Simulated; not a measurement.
## Charge state −1 of V_S in Li9S3N (Pm-3m)

Wanted: the geometry of V_S at charge −1 in Li9S3N (Pm-3m), and the states that it brings. We take a cell of 104 host atoms with 1 S taken out.

Method: plane-wave PAW DFT, PBEsol; relaxation and single points of a defect supercell at fixed charge in a uniform background.

### 1. Starting point

The cell holds 103 atoms: 72 Li, 23 S and 8 N. Its edges and angles: a = 10.909 Å, b = 10.909 Å, c = 10.909 Å, α = 90.0°, β = 90.0°, γ = 90.0°. It derives from Li9S3N (space group Pm-3m). Nearest the centre at fractional (0.250, 0.500, 0.750): Li16 at 2.48 Å, Li19 at 2.48 Å, Li44 at 2.48 Å, Li40 at 2.48 Å, Li48 at 2.48 Å, Li41 at 2.48 Å, Li17 at 2.48 Å, Li21 at 2.48 Å. The cell carries charge −1.

Screening for the image-charge correction: ε∞ = 4.54, ε0 = 11.18, from a response run on this crystal (DFPT, PBEsol) at that run's own cell.

The cell's shortest repeat is 10.9 Å.

The total moment is held at 1 μB.

### 2. Relaxing the atoms, PBEsol

Each atom starts 0.05 Å or so off its site in a random direction: a symmetric start keeps its symmetry, and would miss off-centre moves and Jahn–Teller distortions. Forces are taken at one point at (¼, ¼, ¼). The cell holds 1 electron more than the neutral one, with a uniform background that keeps it neutral on the whole. The electron count is odd, so at least one spin is unpaired; this run locks the moment at 1 μB.

qm1_M1.relax/input.yaml reads:

```yaml
crystal:
  lattice:
    - [5.45472802, 0.0, 0.0]
    - [0.0, 5.45472802, 0.0]
    - [0.0, 0.0, 5.45472802]
  atoms:
    - { symbol: Li, position: [0.78303726, 0.21696274, 0.78303726] }
    - { symbol: Li, position: [0.21696274, 0.21696274, 0.21696274] }
    - { symbol: Li, position: [0.78303726, 0.78303726, 0.78303726] }
    - { symbol: Li, position: [0.21696274, 0.78303726, 0.21696274] }
    - { symbol: Li, position: [0.78303726, 0.21696274, 0.21696274] }
    - { symbol: Li, position: [0.78303726, 0.78303726, 0.21696274] }
    - { symbol: Li, position: [0.5, 0.5, 0.5] }
    - { symbol: Li, position: [0.21696274, 0.78303726, 0.78303726] }
    - { symbol: Li, position: [0.21696274, 0.21696274, 0.78303726] }
    - { symbol: S, position: [0.5, 0.5, 0.0] }
    - { symbol: S, position: [0.0, 0.5, 0.5] }
    - { symbol: S, position: [0.5, 0.0, 0.5] }
    - { symbol: "N", position: [0.0, 0.0, 0.0] }
  supercell: [2, 2, 2]
  defects: [{ vacancy: 50 }]
total_charge: -1
basis:
  ecutwfc: 420
  xc_grid: 2
hamiltonian:
  xc: pbesol
kpoints:
  mp_grid: { grid: [1, 1, 1], shift: [0.25, 0.25, 0.25] }
magnetization:
  spin_polarized: true
  initial_magnetization: 1
  spin_locking: { lock_magnetization: hard }
scf:
  occupations: { method: fixed }
  max_iter: 60
output:
  forces: true
  charged_corrections: { epsilon: 4.54, static_epsilon: 11.18 }
relax:
  f_tol: 0.02
  max_steps: 80
  random_displacement: { amplitude: 0.05, seed: 3786 }
checkpoint:
  write: "../qm1_M1.relax.run"
  compress: false
  write_wavefunctions: true
  write_every: 100000
```

The run is started by

```bash
$ dft run input.yaml --threads 4 --pin off --max-ram 7536MiB --backend cpu --events-out ev --progress --plain --runs-dir out
```

Numbers of over 12 decimals in the logs are rounded to 6 here.

Log:

```text
[... repeated set-up lines and file paths are left out, and long positions are rounded to six places ...]
Engine: dft, x86_64-unknown-linux-gnu
Pseudopotentials: kind: paw
Pseudopotential: Li, paw, valence charge 3, recommended cutoff 420 eV (normal), Li.paw
Pseudopotential: S, paw, valence charge 6, recommended cutoff 420 eV (normal), S.paw
Pseudopotential: N, paw, valence charge 5, recommended cutoff 420 eV (normal), N.paw
Functional definition: PBEsol
  exchange = pbesol_x
  correlation = pbesol_c
Crystal: 103 atoms, lattice volume = 1298.402 Å³
Basis set: ecut = 420 eV, 25413 PW (Γ), exchange–correlation on 150×150×150 points (8 copies of the dense FFT grid, shifted against one another)
Bands: 301, of which v1, the nominal top of the filled ones, is band 198 counted from 1 (197 counted from 0)
Symmetry: 1 space group operations
k-points: 1
Non-local potential: Li, projectors of the file, l = 0: 3, l = 1: 2, l = 2: 1
Non-local potential: S, projectors of the file, l = 0: 2, l = 1: 2, l = 2: 2
Non-local potential: N, projectors of the file, l = 0: 2, l = 1: 2, l = 2: 1
PAW form: soft (Blöchl's): semilocal exchange-correlation on the pseudo side does not see the compensation charge
PAW frozen core: S, regenerated for the run's functional, and the local potential with it (the file was generated under x = pbe(κ = 0.804, μ = 0.219515), c = pbe(β = 0.066725))
PAW frozen core: N, regenerated for the run's functional, and the local potential with it (the file was generated under x = pbe(κ = 0.804, μ = 0.219515), c = pbe(β = 0.066725))
PAW one-centre angular grid: Li, 110 points (default); XC on 64 Gauss nodes
PAW one-centre angular grid: S, 110 points (default); XC on 64 Gauss nodes
PAW one-centre angular grid: N, 110 points (default); XC on 64 Gauss nodes
Initial density: superposition of atomic densities (chi_scale 0.1, normalization cell, long waves kept (reshape's long-wave potential 0.23 eV rms))
Starting moments: Σ|m| = 1 μB on 103 of 103 sites
Initial wavefunctions: pseudopotential atomic-orbital guess
Functional: x = pbesol(κ = 0.804, μ = 0.123457), c = pbesol(β = 0.046)
SCF iter   1: F=—  HF=-38109.469042 eV  |F-HF|=—  |Δ(HF+E_count)|=         —  Δρ=1.99e-2 (↑1.89e-2 ↓1.99e-2)  dr2=4.78e1  dr2_m=1.74e-2  M=1.000 μB ∫|m|=1.001 μB  β_m=0.30  ethr=3.10e-3  ⟨swp⟩=4.0  Hψ=1816  notcnv=0  defer=198
preconditioner: auto → Resta (q_TF=auto, 2.237 Å⁻¹)  ε∞=3.3  [insulator: Δε(μ)=0.066 eV  Ē_g=10.716 eV  n_scr=250 (ndim 8)  ℏωp=16.1 eV  f_vac=0.000  ε∞_Penn≈3.3]
spin=Collinear: Resta preconditioning applied to the charge; magnetization (m = ρ↑ − ρ↓) channel mixes plain (no charge-response kernel on spin).
SCF iter   2: F=—  HF=-38099.839397 eV  |F-HF|=—  |Δ(HF+E_count)|=    9.63e0  Δρ=1.20e-2 (↑1.12e-2 ↓1.20e-2)  dr2=1.39e1  dr2_m=8.03e-3  M=1.000 μB ∫|m|=1.009 μB  β_m=0.43  ethr=3.10e-3  ⟨swp⟩=2.0  Hψ=879  notcnv=0  defer=197
SCF iter   3: F=—  HF=-38096.270239 eV  |F-HF|=—  |Δ(HF+E_count)|=    3.57e0  Δρ=6.09e-3 (↑5.78e-3 ↓6.09e-3)  dr2=2.69e0  dr2_m=1.70e-3  M=1.000 μB ∫|m|=1.055 μB  β_m=0.60  ethr=3.10e-3  ⟨swp⟩=2.5  Hψ=466  notcnv=0  defer=201
SCF iter   4: F=—  HF=-38095.503239 eV  |F-HF|=—  |Δ(HF+E_count)|=   7.67e-1  Δρ=1.11e-3 (↑1.11e-3 ↓1.10e-3)  dr2=8.23e-2  dr2_m=1.32e-4  M=1.000 μB ∫|m|=1.147 μB  β_m=0.67  ethr=6.82e-4  ⟨swp⟩=2.0  Hψ=681  notcnv=0  defer=199
SCF iter   5: F=—  HF=-38095.511976 eV  |F-HF|=—  |Δ(HF+E_count)|=   8.74e-3  Δρ=6.27e-4 (↑6.15e-4 ↓6.27e-4)  dr2=2.17e-2  dr2_m=3.94e-5  M=1.000 μB ∫|m|=1.178 μB  β_m=0.67  ethr=2.08e-5  ⟨swp⟩=2.0  Hψ=617  notcnv=0  defer=203
SCF iter   6: F=—  HF=-38095.512430 eV  |F-HF|=—  |Δ(HF+E_count)|=   4.54e-4  Δρ=3.27e-4 (↑3.21e-4 ↓3.27e-4)  dr2=6.18e-3  dr2_m=1.26e-5  M=1.000 μB ∫|m|=1.188 μB  β_m=0.64  ethr=5.50e-6  ⟨swp⟩=2.5  Hψ=618  notcnv=0  defer=203
SCF iter   7: F=—  HF=-38095.511486 eV  |F-HF|=—  |Δ(HF+E_count)|=   9.44e-4  Δρ=6.43e-5 (↑6.43e-5 ↓6.07e-5)  dr2=2.53e-4  dr2_m=2.71e-6  M=1.000 μB ∫|m|=1.195 μB  β_m=0.82  ethr=1.56e-6  ⟨swp⟩=2.0  Hψ=790  notcnv=0  defer=203
SCF iter   8: F=—  HF=-38095.511572 eV  |F-HF|=—  |Δ(HF+E_count)|=   8.64e-5  Δρ=3.16e-5 (↑3.16e-5 ↓2.98e-5)  dr2=6.58e-5  dr2_m=5.80e-7  M=1.000 μB ∫|m|=1.198 μB  β_m=0.73  ethr=6.40e-8  ⟨swp⟩=2.0  Hψ=611  notcnv=0  defer=203
SCF iter   9: F=—  HF=-38095.511568 eV  |F-HF|=—  |Δ(HF+E_count)|=   4.35e-6  Δρ=1.41e-5 (↑1.41e-5 ↓1.23e-5)  dr2=1.36e-5  dr2_m=2.42e-7  M=1.000 μB ∫|m|=1.199 μB  β_m=0.72  ethr=1.66e-8  ⟨swp⟩=2.0  Hψ=612  notcnv=0  defer=203
SCF iter  10: F=—  HF=-38095.511567 eV  |F-HF|=—  |Δ(HF+E_count)|=   8.30e-7  Δρ=5.95e-6 (↑5.95e-6 ↓2.76e-6)  dr2=2.24e-6  dr2_m=8.11e-8  M=1.000 μB ∫|m|=1.200 μB  β_m=0.86  ethr=2.53e-9  ⟨swp⟩=3.0  Hψ=1192  notcnv=0
SCF iter  11: F=-38095.511565 eV  HF=-38095.511568 eV  |F-HF|=2.18e-6  |Δ(HF+E_count)|=   5.96e-7  Δρ=6.14e-6 (↑6.12e-6 ↓6.14e-6)  dr2=2.61e-6  dr2_m=5.85e-9  M=1.000 μB ∫|m|=1.200 μB  ethr=5.67e-10  ⟨swp⟩=3.0  Hψ=1151  notcnv=0
SCF 1 converged in 11 iterations: F = -38095.511565 eV  dr2 = 2.61e-6
  greatest PAW one-centre occupation: 1.000 electrons in one spin orbital (limit 2), on the Li atom at site 67 (counted from 0), in its partial waves of l = 0
relax step   1: F+E_penalty+E_count = -38095.51156542 eV  Δ(F+E_penalty+E_count) = +0.000e0 eV  max|allowed force component| = 4.558e-1 eV/Å  Δτ_max = 0.0000 Å  (11 SCF iters, dr2 threshold 1.00e-5 eV, accepted)
[... the SCF cycles and remarks between the steps are left out from here to the last step ...]
relax step   2: F+E_penalty+E_count = -38095.99353808 eV  Δ(F+E_penalty+E_count) = -4.820e-1 eV  max|allowed force component| = 2.448e-1 eV/Å  Δτ_max = 0.1281 Å  (7 SCF iters, dr2 threshold 1.30e-5 eV, accepted)
relax step   3: F+E_penalty+E_count = -38096.11445888 eV  Δ(F+E_penalty+E_count) = -1.209e-1 eV  max|allowed force component| = 1.766e-2 eV/Å  Δτ_max = 0.0760 Å  (7 SCF iters, dr2 threshold 3.75e-6 eV, accepted)
iter 1 solved again at ethr=4.19e-10 eV; its pass at ethr=3.10e-3 eV (dr2=1.65e-6 eV) is discarded
SCF iter   1: F=—  HF=-38096.114460 eV  |F-HF|=—  |Δ(HF+E_count)|=         —  Δρ=5.26e-6 (↑5.16e-6 ↓5.26e-6)  dr2=1.66e-6  dr2_m=1.91e-9  M=1.000 μB ∫|m|=1.206 μB  β_m=0.30  ethr=4.19e-10  ⟨swp⟩=1.0  Hψ=1364  notcnv=0  defer=198
SCF iter   2: F=—  HF=-38096.114460 eV  |F-HF|=—  |Δ(HF+E_count)|=   2.45e-7  Δρ=1.68e-6 (↑1.61e-6 ↓1.68e-6)  dr2=1.41e-7  dr2_m=1.26e-9  M=1.000 μB ∫|m|=1.206 μB  β_m=0.34  ethr=4.19e-10  ⟨swp⟩=2.0  Hψ=607  notcnv=0  defer=198
iter 3 did not close the SCF: its close was put off for a magnetic moment that had not settled (scf_convergence_deferred on its scf_iter line)
SCF iter   3: F=-38096.114460 eV  HF=-38096.114460 eV  |F-HF|=2.72e-8  |Δ(HF+E_count)|=   2.93e-8  Δρ=1.04e-6 (↑1.02e-6 ↓1.04e-6)  dr2=5.46e-8  dr2_m=7.13e-10  M=1.000 μB ∫|m|=1.206 μB  β_m=0.67  ethr=2.53e-11  ⟨swp⟩=3.0  Hψ=1209  notcnv=0
SCF iter   4: F=-38096.114460 eV  HF=-38096.114460 eV  |F-HF|=5.24e-10  |Δ(HF+E_count)|=   3.48e-8  Δρ=1.46e-7 (↑1.46e-7 ↓1.38e-7)  dr2=1.35e-9  dr2_m=1.98e-11  M=1.000 μB ∫|m|=1.206 μB  ethr=1.38e-11  ⟨swp⟩=1.0  Hψ=1203  notcnv=0
SCF 4 converged in 4 iterations: F = -38096.114460 eV  dr2 = 1.35e-9
relax step   4: F+E_penalty+E_count = -38096.11445993 eV  Δ(F+E_penalty+E_count) = -1.052e-6 eV  max|allowed force component| = 1.763e-2 eV/Å  Δτ_max = 0.0000 Å  (4 SCF iters, accepted)
NSCF: frozen V_eff on 1 k-points
the band table was solved once a step of the walk had ended and its energy, with any forces and stress, was formed, with the checks that follow a solve (2951 applications of the Hamiltonian). They found nothing against the state; [...]
SCF converged after 4 iterations
Magnetization: 1.0000 μB (198.0000 up, 197.0000 down)
Absolute magnetization: 1.2056 μB (∫|ρ↑−ρ↓|, with the PAW one-centre terms)
Spin contamination: 0.0025 ħ² per cell (⟨S²⟩ above its minimum at these occupations)
Per-site moments (μB) at R_I (Å): [(0.00220941, 0.844519), (0.00181144, 0.845796), (0.00177382, 0.841754), [... 100 left out ...]
Free energy (F): -38096.114460 eV
Harris-Foulkes:  -38096.114460 eV  (|F-HF|=5.24e-10)
Internal energy: -38096.114460 eV  (E = F + TS)
E sigma→0 (E₀):  -38096.114460 eV
Fermi energy:    6.339016 (↑ 6.339016, ↓ 4.744403) eV
--- Per-component energies (eV) ---
  E_band       = -5993.418491
  E_kinetic    = 5153.754555
  E_local      = -12955.543541  (includes V_loc(G=0)·N_el)
  E_nonlocal   = -1362.616909
  E_hartree    = 3982.630370
  E_xc         = -3509.367209
  E_vxc        = -3686.765601  (∫ρ·V_xc dr)
  E_paw        = -15826.739844  (= ΣΔE_a)
  E_vpaw       = -1107.510377  (= ΣTr[D̂ρ^β])
  E_aug_tail   = 0.002094  (compensation charges beyond the density's cutoff)
  E_ewald      = -13579.883601
  E_core_change = 1.649625  (= ΣΔE_core)
  E_smearing   = -0.000000  (= −TS)
  E_closure    = 0.000000  (closes the sum)
  E_deformation_potential = -13.865242  (in the stress; not in F)
  Σ components = -38096.114460   (vs F -38096.114460, Δ=0.00e0)
--- Forces (eV/Å), atoms counted from 1 ---
  atom   1  Li     0.00552942    -0.00010113    -0.00011545
  atom   2  Li     0.00073295     0.00332897     0.00373213
  [... 13 atoms left out ...]
  atom  16  Li    -0.00000993     0.00186728     0.00012290
  atom  17  Li     0.00588179     0.00209636     0.00533885
  [... 1 atom left out ...]
  atom  19  Li     0.00292530    -0.00075768     0.00106385
  atom  20  Li    -0.00015448    -0.00786131     0.00110021
  atom  21  Li     0.00173592    -0.00226069     0.00024128
  [... 18 atoms left out ...]
  atom  40  Li    -0.00761375    -0.00300890     0.00298644
  atom  41  Li    -0.00137652     0.00175669     0.00430865
  [... 2 atoms left out ...]
  atom  44  Li     0.00658468     0.00521264    -0.00724683
  [... 1 atom left out ...]
  atom  46  Li     0.00164478     0.01762750    -0.00254163
  [... 1 atom left out ...]
  atom  48  Li     0.00186391     0.00271460    -0.00230744
  [... 55 atoms left out ...]
  max |Σ_I F_I| component: 6.86e-6 eV/Å
--- Charged-cell corrections in eV (Makov–Payne, q = -1.000 e, ε = 11.180) ---
  F (periodic)     = -38096.114460  (uncorrected; the corrections below are reported, never added to it)
  E_corr1          = +0.167487  (monopole, q²α_M/2εL)
  F Makov-Payne    = -38095.946973  (F + E_corr1; no measured alignment; for a localised charge, not one spread in a band: unchecked)
  no potential alignment in this run, which stands beside a crystal: run the host's input off dft write-host-input, and read the two finished runs by dft place-levels (neither reads a slab, a wire or a sheet, whose cell leaves a vacuum)
--- Band table (eV) ---
  k-point 0 ↑: bands = ["-41.7652", "-41.7644", "-41.7627", "-41.7611", [... 293 left out ...] "11.5778", "11.6263", "11.6471", "11.6807"]
  k-point 0 ↓: bands = ["-41.7653", "-41.7646", "-41.7629", "-41.7612", [... 293 left out ...] "11.6131", "11.6750", "11.6924", "11.6942"]
--- Relaxed structure (4 steps of the walk, 4 accepted, 0 SCFs on fresh bases) ---
  F+E_penalty+E_count = -38096.11445993 eV   max|allowed force component| = 1.763e-2 eV/Å
  atoms:
    - { symbol: Li, position: [0.392189, 0.108080, 0.391082] }
    - { symbol: Li, position: [0.109150, 0.107342, 0.109078] }
    [... 13 atoms left out ...]
    - { symbol: Li, position: [0.389977, 0.390503, 0.889606] }
    - { symbol: Li, position: [0.111031, 0.391864, 0.610675] }
    [... 1 atom left out ...]
    - { symbol: Li, position: [0.390445, 0.391073, 0.609857] }
    - { symbol: Li, position: [0.250205, 0.240061, 0.749374] }
    - { symbol: Li, position: [0.110448, 0.391053, 0.890068] }
    [... 18 atoms left out ...]
    - { symbol: Li, position: [0.389980, 0.607675, 0.888637] }
    - { symbol: Li, position: [0.110978, 0.608986, 0.609812] }
    [... 2 atoms left out ...]
    - { symbol: Li, position: [0.390202, 0.608388, 0.609799] }
    [... 1 atom left out ...]
    - { symbol: Li, position: [0.250230, 0.758956, 0.750527] }
    [... 1 atom left out ...]
    - { symbol: Li, position: [0.110034, 0.608450, 0.889928] }
    [... 55 atoms left out ...]
```

Run time: 1.9 min. Hardware: 4 threads of Intel Xeon 6975P-C (Granite Rapids), shared host; peak memory 4.1 GiB.

The steps of the relaxation:

| step | energy less that of the first step (eV) | largest force component (eV/Å) |
| --- | --- | --- |
| 1 | 0.0000 | 0.4558 |
| 2 | -0.4820 | 0.2448 |
| 3 | -0.6029 | 0.0177 |
| 4 | -0.6029 | 0.0176 |

The atoms that moved most (Å, from the sites as typed, ahead of the random displacement, the mean shift of all atoms taken out):

| atom | dx | dy | dz | length |
| --- | --- | --- | --- | --- |
| Li20 | -0.003 | -0.107 | -0.004 | 0.107 |
| Li46 | -0.002 | 0.099 | 0.008 | 0.099 |
| Li40 | -0.022 | -0.008 | -0.029 | 0.037 |
| Li17 | 0.023 | 0.005 | 0.026 | 0.035 |
| Li16 | -0.022 | -0.010 | -0.019 | 0.030 |
| Li41 | 0.022 | 0.007 | 0.017 | 0.029 |
| Li8 | 0.014 | 0.010 | 0.020 | 0.027 |
| Li44 | -0.019 | 0.000 | 0.017 | 0.026 |

The largest force component ends at 0.0176 eV/Å, within the tolerance of 0.02 eV/Å. The energy fell by 0.60 eV, counted from the randomly displaced start.

The atoms nearest to the centre after the run:

| atom | distance (Å) |
| --- | --- |
| Li40 | 2.449 |
| Li17 | 2.450 |
| Li41 | 2.460 |
| Li48 | 2.462 |
| Li21 | 2.463 |
| Li44 | 2.465 |
| Li16 | 2.465 |
| Li19 | 2.469 |

[end of part 1 of 2]

[Logs are printed without paths, hosts, clocks, repeated set-up lines and the standing remarks that a program may print on its own settings, such as how far it seeks lower states.]

[Hosts, paths, dates, database ids (printed as entryN), source tags and the programs' standing remarks are cut or masked in the printed files.]

[A defect's name tells the site on which it was built; relaxed atoms can leave that site.]

[For some hosts the program warned that the k-mesh of the response run may be too coarse for force constants and the static dielectric constant; such warnings are not shown here.]
